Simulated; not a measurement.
# V_S-H in MgS (F-43m): charge-transition levels and formation energies

Charge states of V_S-H in MgS (F-43m), set against the band edges. Model: a cell of 54 host atoms with 1 S taken out and 1 H put in.

Program: an electronic-structure code. Level of theory: place-levels on r2SCAN runs: charge-transition levels and formation energies with image-charge correction and potential alignment at the atomic sites; PAW set soft_1. Results are calculated unless marked as measured.

## Step 1: The structure

The cell holds 54 atoms: 27 Mg, 26 S and 1 H. Its edges and angles: a = 12.014 Å, b = 12.014 Å, c = 12.014 Å, α = 60.0°, β = 60.0°, γ = 60.0°. It derives from MgS (space group F-43m). Nearest the centre at fractional (0.417, 0.417, 0.417): H54 at 0.75 Å, Mg44 at 2.45 Å, Mg32 at 2.45 Å, Mg28 at 2.45 Å, Mg27 at 2.45 Å, S43 at 4.00 Å, S31 at 4.00 Å, S29 at 4.00 Å.

The host's dielectric constants go in as inputs: 4.14 for the electrons alone, 6.73 with the ions, computed on the host (DFPT, PBEsol, on the r2SCAN cell), and a cell off the functional's own equilibrium shifts the ionic part.

The cell's shortest repeat is 12.0 Å.

## Step 2: Charge states

Levels follow from differences of total energies between charge states, each relaxed by itself.

Random displacements of about 0.05 Å break the site symmetry at the start, so that the relaxation can reach a distorted minimum if there is one. Forces are taken at one point at (¼, ¼, ¼). The cell holds 1 electron fewer than the neutral one, with a uniform background that keeps it neutral on the whole.

The sampling was tested on the host first: at the k-points planned (1x1x1 shifted 0.25 0.25 0.25) its energy lies 0.020 eV an atom from the dense-mesh value, under the bound of 0.02 eV set for this test; that bounds the host's error, not the defect's.

One of the inputs; charge, spin and start change from state to state.

Input file qp1.relax/input.yaml:

```yaml
crystal:
  lattice:
    - [0.0, 8.49516063, 8.49516063]
    - [8.49516063, 0.0, 8.49516063]
    - [8.49516063, 8.49516063, 0.0]
  atoms:
    - { symbol: Mg, position: [0.0, 0.0, 0.0] }
    - { symbol: S, position: [0.08333333, 0.08333333, 0.08333333] }
[... 7 atom lines left out ...]
    - { symbol: S, position: [0.08333333, 0.41666667, 0.41666667] }
[... 1 atom line left out ...]
    - { symbol: S, position: [0.08333333, 0.41666667, 0.75] }
[... 3 atom lines left out ...]
    - { symbol: S, position: [0.08333333, 0.75, 0.41666667] }
    - { symbol: Mg, position: [0.0, 0.66666667, 0.66666667] }
[... 4 atom lines left out ...]
    - { symbol: S, position: [0.41666667, 0.08333333, 0.41666667] }
[... 1 atom line left out ...]
    - { symbol: S, position: [0.41666667, 0.08333333, 0.75] }
[... 1 atom line left out ...]
    - { symbol: S, position: [0.41666667, 0.41666667, 0.08333333] }
    - { symbol: Mg, position: [0.33333333, 0.33333333, 0.33333333] }
    - { symbol: Mg, position: [0.33333333, 0.33333333, 0.66666667] }
    - { symbol: S, position: [0.41666667, 0.41666667, 0.75] }
[... 1 atom line left out ...]
    - { symbol: S, position: [0.41666667, 0.75, 0.08333333] }
    - { symbol: Mg, position: [0.33333333, 0.66666667, 0.33333333] }
    - { symbol: S, position: [0.41666667, 0.75, 0.41666667] }
[... 5 atom lines left out ...]
    - { symbol: S, position: [0.75, 0.08333333, 0.41666667] }
[... 3 atom lines left out ...]
    - { symbol: S, position: [0.75, 0.41666667, 0.08333333] }
    - { symbol: Mg, position: [0.66666667, 0.33333333, 0.33333333] }
    - { symbol: S, position: [0.75, 0.41666667, 0.41666667] }
    - { symbol: Mg, position: [0.66666667, 0.33333333, 0.66666667] }
[... 3 atom lines left out ...]
    - { symbol: Mg, position: [0.66666667, 0.66666667, 0.33333333] }
[... 3 atom lines left out ...]
    - { symbol: H, position: [0.391223, 0.391223, 0.492998] }
  host:
    repeats: [3, 3, 3]
    atoms:
      - { symbol: Mg, position: [0.0, 0.0, 0.0] }
      - { symbol: S, position: [0.25, 0.25, 0.25] }
total_charge: 1
basis:
  ecutwfc: 500
  xc_grid: 2
hamiltonian:
  xc: r2scan
  pseudopotentials: { kind: paw, paw: { folder: soft_1 } }
kpoints:
  mp_grid: { grid: [1, 1, 1], shift: [0.25, 0.25, 0.25] }
scf:
  occupations: { method: fixed }
  max_iter: 100
output:
  forces: true
  charged_corrections:
    epsilon: 4.14
    static_epsilon: 6.73
    defect_position: [0.416667, 0.416667, 0.416667]
relax:
  f_tol: 0.02
  max_steps: 80
  random_displacement: { amplitude: 0.05, seed: 5631 }
checkpoint:
  write: "../qp1.relax.run"
  compress: false
  write_wavefunctions: true
  write_every: 100000
```

On the command line:

```
dft run input.yaml --threads 4 --pin off --max-ram 15073MiB --backend cpu --events-out ev --progress --plain --runs-dir out
```

The relaxed structure is kept and the sampling changed to a 2×2×2 shifted mesh.

The run of this state that the levels use, under r2SCAN:

Input file qp1.point/input.yaml:

```yaml
crystal:
  checkpoint: "../qp1.relax.run"
  host: checkpoint
total_charge: 1
basis:
  ecutwfc: 500
  xc_grid: 2
hamiltonian:
  xc: r2scan
  pseudopotentials: { kind: paw, paw: { folder: soft_1 } }
kpoints:
  mp_grid: { grid: [2, 2, 2], shift: [0.5, 0.5, 0.5] }
scf:
  occupations: { method: fermi_dirac, width: 0.01 }
  max_iter: 100
output:
  forces: true
  eigenvalues: true
  charged_corrections:
    epsilon: 4.14
    static_epsilon: 6.73
    defect_position: [0.416667, 0.416667, 0.416667]
  eigenstates: { localisation: true }
  populations: true
  band_densities: [{ bands: [v1, v1] }, { bands: [c1, c1] }]
  write_density: true
  write_potential: true
  volumetric_format: npy
checkpoint:
  read: "../qp1.relax.run"
  write: "../qp1.point.run"
  compress: false
  write_wavefunctions: false
  write_every: 100000
```

Relaxations under r2SCAN at one point at (¼, ¼, ¼); times on 4 threads of Intel Xeon Platinum 8259CL at 2.50GHz (Skylake/Cascade Lake), shared host:

```tsv
charge	moment (μB)	occupations	outcome	steps	largest displacement against the far atoms (Å)	time
0	1	fixed	converged	12	0.92	16 min
+1	0	fixed	converged	15	0.62	6 min
+1	2	fixed	converged	13	0.89	17 min
+2	1	fixed	converged	11	0.72	15 min
```

Single points under r2SCAN at a 2×2×2 shifted mesh; times on 4 threads of Intel Xeon Platinum 8259CL at 2.50GHz (Skylake/Cascade Lake), shared host:

```tsv
charge	moment (μB)	occupations	outcome	time
0	1	fermi-dirac	converged	5.4 min
+1	0	fermi-dirac	converged	2.1 min
+1	2	fermi-dirac	converged	5.7 min
+2	1	fermi-dirac	converged	6.3 min
```

Distances (Å) from the ideal centre to the nearest atoms after relaxation with r2SCAN:

```tsv
charge	moment (μB)	1.	2.	3.	4.	5.	6.
0	1	H 1.10	Mg 2.38	Mg 2.38	Mg 2.39	Mg 2.40	S 3.87
+1	0	H 0.43	Mg 2.33	Mg 2.34	Mg 2.74	Mg 2.83	S 3.90
+1	2	H 1.07	Mg 2.37	Mg 2.37	Mg 2.38	Mg 2.39	S 3.86
+2	1	H 0.40	Mg 2.37	Mg 2.38	Mg 2.39	Mg 2.93	S 3.93
```

## Step 3: Levels against the band edges, r2SCAN

A charged cell interacts with its images and the background, and its potential has another zero than the host's. place-levels removes the first by a point-charge model, screened by the static dielectric constant since the ions have relaxed around the charge, and the second by comparing potentials at atoms far from the defect.

The host is a run of the defect-free crystal in the same cutoffs, grids and k-points, so that basis and sampling errors cancel in part in the differences. The host is run in a cell of 2 atoms on a matching mesh. Its band edges are searched through the zone by a band path, so the gap is smaller than, or equal to, that on the mesh. Chemical potentials are energies per atom of S (S12 rings, Pnnm, not the stable S8 form) and H (H2 molecule), run with the same functional and cutoff.

Input file levels.point.yaml:

```yaml
host:
  run: host.point.run
states: [q0_M1.point.run, qp1.point.run, qp1_M2.point.run, qp2_M1.point.run]
geometry_from:
  q0_M1.point.run: q0_M1.relax.run
  qp1.point.run: qp1.relax.run
  qp1_M2.point.run: qp1_M2.relax.run
  qp2_M1.point.run: qp2_M1.relax.run
  host.point.run: host.relax.run
chemical_potentials:
  S:
    energy: -905.804739
    dataset: "<sha256 of the dataset>"
  H:
    energy: -15.945394
    dataset: "<sha256 of the dataset>"
epsilon: 4.14
static_epsilon: 6.73
vertical:
  - { from: qp1.point.run, to: qp1.point_neutral.run }
  - { from: qp1_M2.point.run, to: qp1_M2.point_neutral.run }
  - { from: qp2_M1.point.run, to: qp2_M1.point_neutral.run }
```

On the command line:

```
dft place-levels levels.point.yaml -- --threads 4 --pin off --max-ram 15073MiB
```

Numbers of over 12 decimals in the logs are rounded to 6 here.

The program printed:

```text
[... repeated set-up lines and file paths are left out, and long positions are rounded to six places ...]
(+2/+1) 0.000 eV above the valence edge (-0.591 eV without the band-filling correction), 4.143 eV under the conduction edge
(+1/0) 3.208 eV above the valence edge, 0.935 eV under the conduction edge
formation energy of charge +2: +1.728 eV with the Fermi level at the valence edge
formation energy of charge +1: +1.728 eV with the Fermi level at the valence edge
formation energy of charge 0: +4.936 eV with the Fermi level at the valence edge
vertical +1 to 0: no energy, since no alignment is typed
  the change from vertical[0].from (qp1.point.run) to vertical[0].to (qp1.point_neutral.run): by its potential at epsilon 4.14 it stands at 0.374 0.464 0.375, with an rms radius of about 2.4 Å (1.3 1.5 1.3 Å across the planes of the cell's vectors); [...]
vertical +1 to 0: no energy, since no alignment is typed
  the change from vertical[1].from (qp1_M2.point.run) to vertical[1].to (qp1_M2.point_neutral.run): by its potential at epsilon 4.14 it stands at 0.879 0.934 0.893, with an rms radius of about 6.2 Å (3.6 3.6 3.6 Å across the planes of the cell's vectors); [...]
vertical +2 to 0: no energy, since no alignment is typed
  the change from vertical[2].from (qp2_M1.point.run) to vertical[2].to (qp2_M1.point_neutral.run): by its potential at epsilon 4.14 it stands at 0.369 0.541 0.371, with an rms radius of about 4.6 Å (2.6 2.8 2.6 Å across the planes of the cell's vectors); [...]
  edges by r2scan, gap 4.143 eV; the host is sampled to repeats of 24.03 Å
  the defect's cells are sampled to repeats of 24.03 Å, like sampling
  charge +2: -75672.1319 eV with its correction of +0.566 eV, at epsilon 6.73, aligned at sites: -0.2943 eV, mean over 19 atomic sites at or beyond 6.01 Å from the defect at [0.4167, 0.4167, 0.4167], with +0.000000 for the charge's moments and without [...]
  states[3] (qp2_M1.point.run): levels filled in part (TS 0.004 eV): its energy is of no whole electron's
  charge +1: -75669.9117 eV with its correction of +0.120 eV, at epsilon 6.73, aligned at sites: -0.1687 eV, mean over 19 atomic sites at or beyond 6.01 Å from the defect at [0.4167, 0.4167, 0.4167], with +0.000000 for the charge's moments and without [...]
  charge 0: +0.000 eV for its dipole among its images, +0.000 omitted
  charge +1: states[2] (qp1_M2.point.run) stands 3.417 eV higher, with a moment of 2.00 μB against 0.00
  states[2] (qp1_M2.point.run): levels filled in part (TS 0.005 eV): its energy is of no whole electron's
  of states[3] (qp2_M1.point.run): it parts from the run at its places by a charge that spreads by about 2.8 Å along one vector (1.7 Å or more is wide), by its potential at epsilon 4.14, taken for that of held ions (one typed too small widens it), where the [...]
  of states[1] (qp1.point.run): its alignment with the host at atomic sites is doubtful: the mean over the far sites moves by -0.1345 eV from their farther parts to their nearer, more than 0.05 eV. [...]
  of states[0] (q0_M1.point.run): stability_check_not_made
  of states[2] (qp1_M2.point.run): it parts from the run at its places by a charge that spreads by about 3.6 Å along one vector (1.7 Å or more is wide), by its potential at epsilon 4.14, taken for that of held ions (one typed too small widens it), where the [...]
  of vertical[0].to (qp1.point_neutral.run): stability_check_not_made
  vertical[1].from (qp1_M2.point.run): levels filled in part (TS 0.005 eV): its energy is of no whole electron's
  of vertical[1].from (qp1_M2.point.run): its moments are held at its close (magnetization.spin_locking), by a field of 1.365 eV a Bohr magneton, and its energy and levels are of the state that this holds: a run that lets them go can end lower; [...]
  of vertical[1].to (qp1_M2.point_neutral.run): stability_check_not_made
  vertical[2].from (qp2_M1.point.run): levels filled in part (TS 0.004 eV): its energy is of no whole electron's
  of vertical[2].from (qp2_M1.point.run): stability_check_not_made; [...]
  of vertical[2].to (qp2_M1.point_neutral.run): stability_check_not_made
```

The job ended after 0.68 s (4 threads of Intel Xeon Platinum 8259CL at 2.50GHz (Skylake/Cascade Lake), shared host).

Levels between the charges placed, in eV above the valence top:

```tsv
	gap (eV)	(+2/+1)	(+1/0)
r2SCAN	4.14	0.00	3.21
```

Corrections by state:

```tsv
charge	moment (μB)	image terms and alignment (eV)	band filling (eV)	ε used	over the lowest of its charge, as the program ranks them, band filling apart (eV)
+2	1.0	0.566	-0.591	6.73	0.000
+1	0.0	0.120	-	6.73	0.000
0	1.0	0.000	-	-	0.000
+1	2.0	0.030	-	6.73	3.417
```

The charged structures listed were also run neutral, and place-levels reads from each pair, by the potential or the spins, how wide the charge is by which they differ; that can be the carrier of either run.

```tsv
charge	rms radius (Å)	spread where it is widest against the cell (Å)	wide from (Å)	reading
+2	4.6	2.80	1.70	wide
+1	2.4	1.54	1.70	narrow
```

The neutral runs of these pairs need not share the spin of the lowest neutral state, and very wide values only mean spread over the cell.

From the program's caveats on the states, each cut to its opening words:

- charge +2 (1 μB): it parts from the run at its places by a charge that spreads by about 2.8 Å along one vector (1.7 Å or more is wide), by its potential at epsilon 4.14, taken [...]
- charge +2 (1 μB): a band-filling correction moves a carrier to the host's band edge, which changes its energy by -0.591 eV
- charge +2 (1 μB): its alignment with the host at atomic sites is doubtful: the mean over the far sites moves by -0.0500 eV from their farther parts to their nearer, more than [...]
- charge +2 (1 μB), 0 (1 μB), +1 (2 μB): flagged: stability check not made
- charge +1: its alignment with the host at atomic sites is doubtful: the mean over the far sites moves by -0.1345 eV from their farther parts to their nearer, more than [...]
- charge +1 (2 μB): it parts from the run at its places by a charge that spreads by about 3.6 Å along one vector (1.7 Å or more is wide), by its potential at epsilon 4.14, taken [...]
- charge +1 (2 μB): its moments are held at its close (magnetization.spin_locking), by a field of 1.365 eV a Bohr magneton, and its energy and levels are of the state that this [...]

Chemical potentials of the elements' reference phases, run alike. Formation energies (elemental references), with the Fermi level at the valence top and at the conduction bottom (gap 4.14 eV):

```tsv
charge	at valence top (eV)	at conduction bottom (eV)	correction included (eV)
+2	1.73	10.01	-0.02
+1	1.73	5.87	0.12
0	4.94	4.94	0.00
```

(Fermi level (eV), lowest formation energy (eV)): (0.00, 1.73), (0.38, 2.10), (0.75, 2.48), (1.13, 2.86), (1.51, 3.23), (1.88, 3.61), (2.26, 3.99), (2.64, 4.37), (3.01, 4.74), (3.39, 4.94), (3.77, 4.94), (4.14, 4.94)

## Step 4: Effect of the sampling

The relaxations' own energies give the levels at their sampling, for comparison.

Input file levels.relax_mesh.yaml:

```yaml
host:
  run: host.relax.run
states: [q0_M1.relax.run, qp1.relax.run, qp1_M2.relax.run, qp2_M1.relax.run]
chemical_potentials:
  S:
    energy: -905.804739
    dataset: "<sha256 of the dataset>"
  H:
    energy: -15.945394
    dataset: "<sha256 of the dataset>"
```

On the command line:

```
dft place-levels levels.relax_mesh.yaml -- --threads 4 --pin off --max-ram 15073MiB
```

The program printed:

```text
(+2/+1) 0.008 eV beneath the valence edge (-0.564 eV without the band-filling correction), in the valence band
(+1/0) 3.202 eV above the valence edge, 0.929 eV under the conduction edge
formation energy of charge +2: +1.586 eV with the Fermi level at the valence edge
formation energy of charge +1: +1.578 eV with the Fermi level at the valence edge
formation energy of charge 0: +4.780 eV with the Fermi level at the valence edge
  edges by r2scan, gap 4.131 eV; the host is sampled to repeats of 12.01 Å
[... the lines on each state left out ...]
```

Wall time 0.19 s (4 threads).

Levels between neighbouring charges, in eV above the valence top:

```tsv
	gap (eV)	(+2/+1)	(+1/0)
one point at (¼, ¼, ¼)	4.13	-0.01	3.20
a 2×2×2 shifted mesh	4.14	0.00	3.21
```

Going from one point at (¼, ¼, ¼) to a 2×2×2 shifted mesh moves the levels that carry no band-filling term by up to 0.01 eV and formation energies against the elements by up to 0.16 eV; band-filling terms, which differ between samplings, are in these energies.

## Step 5: What a wrong or other choice does

A choice is tested by changing it alone.

levels.try1.yaml is levels.point.yaml with these lines changed:

```diff
-epsilon: 4.14
-static_epsilon: 6.73
+epsilon: 500.0
+static_epsilon: 500.0
```

On the command line:

```
dft place-levels levels.try1.yaml -- --threads 4 --pin off --max-ram 15073MiB
```

The program printed:

```text
[...]
(+1/0) 3.398 eV above the valence edge, 0.745 eV under the conduction edge
formation energy of charge +2: +1.538 eV with the Fermi level at the valence edge
formation energy of charge +1: +1.538 eV with the Fermi level at the valence edge
formation energy of charge 0: +4.936 eV with the Fermi level at the valence edge
vertical +1 to 0: no energy, since no alignment is typed
vertical +1 to 0: no energy, since no alignment is typed
vertical +2 to 0: no energy, since no alignment is typed
  edges by r2scan, gap 4.143 eV; the host is sampled to repeats of 24.03 Å
[... the lines on each state left out ...]
```

Wall time 0.66 s (4 threads of Intel Xeon Platinum 8259CL at 2.50GHz (Skylake/Cascade Lake), shared host).

The change: a very large dielectric constant, which removes the point-charge term and changes the alignment.

Levels in eV above the valence top; the changed ones are not the defect's:

```tsv
	gap (eV)	(+2/+1)	(+1/0)
changed	4.14	0.00	3.40
as set up	4.14	0.00	3.21
```

The largest shift is 0.19 eV, band-filling terms included.

## Step 6: Summary of results

| Quantity | Value |
| --- | --- |
| gap of the host | 4.14 eV (r2SCAN) |
| level (plus 2/plus 1) | 0.00 eV above the valence top (-0.59 eV above the valence top without the band-filling term) |
| level (plus 1/0) | 3.21 eV above the valence top |
| lowest of the charges placed, just above the valence top (0.02 eV) | +1 |
| lowest of the charges placed, just below the conduction bottom (0.02 eV) | 0 |
| lowest formation energy at mid-gap of the charges run, elemental references | 3.80 eV |

**Reading.** Of the charges placed (0, +1 and +2), the lowest changes at 3.21 eV (+1/0) above the valence top, in a gap of 4.14 eV. Charges below 0 were not placed, so these runs say nothing of levels that involve them. States placed: +2 at 1 μB; +1 at 0 μB and 2 μB; 0 at 1 μB. Other spin states or structures, where not listed, weren't placed. The program finds carriers beyond a band edge of the host and adds a band-filling term at charge +2 (-0.59 eV); steps to such a charge show no bound level, and a defect level inside a band would be read the same way. H is taken at its element; compounds, which aren't counted here, bound the chemical potentials and would shift these formation energies. Going from one point at (¼, ¼, ¼) to a 2×2×2 shifted mesh moves the levels that carry no band-filling term by up to 0.01 eV and formation energies against the elements by up to 0.16 eV; band-filling terms, which differ between samplings, are in these energies. The program doubts the alignment of potentials for at least one state, a sign that the cell is small. Keep in mind: r2SCAN makes the gap too small and tends to spread out bound carriers.

[Logs are printed without paths, hosts, clocks, repeated set-up lines and the standing remarks that a program may print on its own settings, such as how far it seeks lower states.]

[Hosts, paths, dates, database ids (printed as entryN), source tags and the programs' standing remarks are cut or masked in the printed files.]

[Where a table of states has a column of steps, it counts the stored structures, which are thinned; the runs took as many ionic steps or more.]

[A defect's name tells the site on which it was built; relaxed atoms can leave that site.]

[For some hosts the program warned that the k-mesh of the response run may be too coarse for force constants and the static dielectric constant; such warnings are not shown here.]
